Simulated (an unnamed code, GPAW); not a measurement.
# Cost against accuracy in the optics of Zr2BrCl (model structure), part 2 of 2

How far do the settings move the optical read-outs of Zr2BrCl (model structure)? The structure is a model built here, which may or may not match a known phase. The cell is first relaxed with the unnamed code.

GPAW 26.7.0; DFT, PBE, plane-wave PAW (GPAW data sets), scalar-relativistic, RPA, optical limit.

So far. Step 3 (Ground state): There are states at the Fermi level within the smearing, so the occupations stay smeared and the carriers get a Drude term. Step 5 (Dielectric function, RPA): The most distinct maxima of the absorbance of the free sheet, E ∥ x lie at 2.90, 4.52, 5.27, 6.18 and 9.02 eV, the highest at 2.90 eV.

## 8. Local-field cutoff, 15 eV

The size of the dielectric matrix is changed.

File df.py:

```python
from gpaw.response.df import DielectricFunction

df = DielectricFunction('full.gpw', frequencies={'type': 'nonlinear', 'domega0': 0.03, 'omega2': 8},
                        ecut=15,
                        eta=0.1,
                        nbands=62,
                        truncation='2D',
                        rate=0.03,
                        txt='df.txt')
for direction in ['z']:
    df.get_polarizability(xc='RPA', direction=direction, filename=f'df_{direction}.csv')
```

On the command line:

```console
> OMP_NUM_THREADS=1 python df.py
```

Numbers of over 12 decimals in the logs are rounded to 6 here.

The log of the run:

```text
Using integrator: PointIntegrator
NonLinearFrequencyDescriptor(from 0.000 to 69.002 eV, 504 points)
Nonperiodic BCs:  [False False  True]
Using integrator: PointIntegrator
NonLinearFrequencyDescriptor(from 0.000 to 69.002 eV, 504 points)
Nonperiodic BCs:  [False False  True]
Using integrator: PointIntegrator

Calculating chi0 body with:
    Ground state adapter containing:
    Number of spins: 1
    Number of kpoints: 900
    Number of irreducible kpoints: 91
    Number of completely occupied states: 18
    Number of partially occupied states: 21

[...]
Integral kind: spectral function wings

Calculating drude chi0 with:
    Number of frequency points:504
    Plasma frequency decay rate: 0.03 eV

    Ground state adapter containing:
    Number of spins: 1
    Number of kpoints: 900
    Number of irreducible kpoints: 91
    Number of completely occupied states: 18
    Number of partially occupied states: 21

Symmetries of q_c:
    Direct symmetries (Uq -> q): 6
    Indirect symmetries (TUq -> q): 6
In total 12 allowed symmetries.

91 groups of equivalent kpoints. 89.888889% reduction.

Integral kind: intraband
Plasma frequency:
[[0.7+0.j 0. +0.j 0. -0.j]
 [0. +0.j 0.7+0.j 0. +0.j]
 [0. -0.j 0. +0.j 0. +0.j]]
```

The local-field cutoff is low, so local fields may not be converged.

The runs together. The Im polarisability per area by photon energy; read off at these points:

```
photon energy (eV)  base run (Å)  local-field cutoff, 15 eV (Å)
               0.5        8.8e-4                         8.5e-4
               1.0       0.00172                        0.00160
               1.5       0.00377                        0.00318
               2.0       0.00403                        0.00471
               2.5       0.00682                        0.00718
               3.0        0.0112                         0.0111
               3.5        0.0170                         0.0166
               4.0        0.0173                         0.0155
               4.5        0.0234                         0.0212
               5.0        0.0257                         0.0249
               5.5        0.0467                         0.0443
               6.0        0.0509                         0.0645
               6.5        0.0597                         0.0664
               7.0        0.0516                         0.0528
               7.5        0.0485                         0.0490
               8.0        0.0643                         0.0653
               8.5        0.0867                         0.0916
               9.0         0.129                          0.137
               9.5         0.214                          0.214
              10.0         0.207                          0.197
              10.5         0.234                          0.226
              11.0         0.189                          0.181
              11.5         0.167                          0.171
              12.0         0.178                          0.185
              12.5         0.255                          0.284
              13.0         0.376                          0.405
              13.5         0.356                          0.393
              14.0         0.439                          0.473
              14.5         0.523                          0.523
              15.0         0.606                          0.564
              15.5         0.607                          0.605
```

## 9. Carrier damping, 0.01 eV

The Drude term's damping is changed.

File df.py:

```python
from gpaw.response.df import DielectricFunction

df = DielectricFunction('full.gpw', frequencies={'type': 'nonlinear', 'domega0': 0.03, 'omega2': 8},
                        ecut=30,
                        eta=0.1,
                        nbands=62,
                        truncation='2D',
                        rate=0.01,
                        txt='df.txt')
for direction in ['x']:
    df.get_polarizability(xc='RPA', direction=direction, filename=f'df_{direction}.csv')
```

On the command line:

```console
> OMP_NUM_THREADS=1 python df.py
```

The log of the run:

```text
Using integrator: PointIntegrator
NonLinearFrequencyDescriptor(from 0.000 to 69.002 eV, 504 points)
Nonperiodic BCs:  [False False  True]
Using integrator: PointIntegrator
NonLinearFrequencyDescriptor(from 0.000 to 69.002 eV, 504 points)
Nonperiodic BCs:  [False False  True]
Using integrator: PointIntegrator

Calculating chi0 body with:
    Ground state adapter containing:
    Number of spins: 1
    Number of kpoints: 900
    Number of irreducible kpoints: 91
    Number of completely occupied states: 18
    Number of partially occupied states: 21

[...]
Integral kind: spectral function wings

Calculating drude chi0 with:
    Number of frequency points:504
    Plasma frequency decay rate: 0.01 eV

    Ground state adapter containing:
    Number of spins: 1
    Number of kpoints: 900
    Number of irreducible kpoints: 91
    Number of completely occupied states: 18
    Number of partially occupied states: 21

Symmetries of q_c:
    Direct symmetries (Uq -> q): 6
    Indirect symmetries (TUq -> q): 6
In total 12 allowed symmetries.

91 groups of equivalent kpoints. 89.888889% reduction.

Integral kind: intraband
Plasma frequency:
[[0.7+0.j 0. +0.j 0. -0.j]
 [0. +0.j 0.7+0.j 0. +0.j]
 [0. -0.j 0. +0.j 0. +0.j]]
```

This step gave:

```
strongest absorbance peak : 2.885 eV
peak absorbance           : 17.05 %
```

The runs together. Table of absorbance of the free sheet by photon energy; read off at these points:

```
photon energy (eV)  base run (%)  carrier damping, 0.01 eV (%)
              0.50          2.57                          2.48
              1.00          3.29                          3.26
              1.50          4.77                          4.76
              2.00          5.82                          5.81
              2.50          10.4                          10.4
              2.90          17.0                          17.0
              3.00          15.7                          15.7
              3.50          7.53                          7.53
              4.00          7.56                          7.56
              4.50          12.6                          12.6
              5.00          11.0                          11.0
              5.27          13.6                          13.6
              5.50          12.9                          12.9
              6.00          10.7                          10.7
              6.18          12.0                          12.0
              6.50          11.5                          11.5
              7.00          10.2                          10.2
              7.50          8.35                          8.35
              8.00          9.66                          9.66
              8.50          9.35                          9.35
              9.00          12.3                          12.3
              9.50          10.9                          10.9
             10.00          10.7                          10.7
             10.50          11.0                          11.0
             11.00          10.4                          10.4
             11.50          10.7                          10.7
             12.00          9.54                          9.54
             12.50          8.45                          8.45
             13.00          8.30                          8.30
             13.50          8.98                          8.98
             14.00          9.58                          9.58
             14.50          9.60                          9.60
             15.00          7.94                          7.94
             15.50          7.57                          7.57
```

The strongest peak stays at 2.89 eV.

## 10. What came out

* strongest absorbance peak: 2.89 eV
* peak absorbance: 17.1 %

In words: In the base run the highest peak of the absorbance, the carriers’ rise at the lowest energies apart, is 17.1 % of normally incident light, at 2.89 eV (E ∥ x, up to 16 eV). The carriers' damping of 0.03 eV is typed, not computed; it shapes the response at the lowest energies. The run has no spin polarisation; magnetic order or correlation, untested here, could change the spectrum. The sum runs over mesh points, so small or evenly spaced maxima can still be ripples of the mesh. The curves end at 16 eV, about where the summed bands run out. GPAW gives the polarisability directly, with the Coulomb interaction cut off across the sheet. In this version of GPAW the matrix elements of the optical limit are incomplete, which can lower ε − 1 by up to a tenth where first-row anions or d states rule, and shift it by more in d metals. GPAW's carrier term has the form −ωp²/(ω + i·rate)², which damps like twice the rate and fails at low energy, so the curves leave the lowest energies out.

[Machine, clock and banner lines and Python warnings are left out of the logs.]

[Logs are printed without paths, hosts, clocks, repeated set-up lines and the standing remarks that a program may print on its own settings, such as how far it seeks lower states.]

[Hosts, paths, dates, database ids (printed as entryN), source tags and the programs' standing remarks are cut or masked in the printed files.]
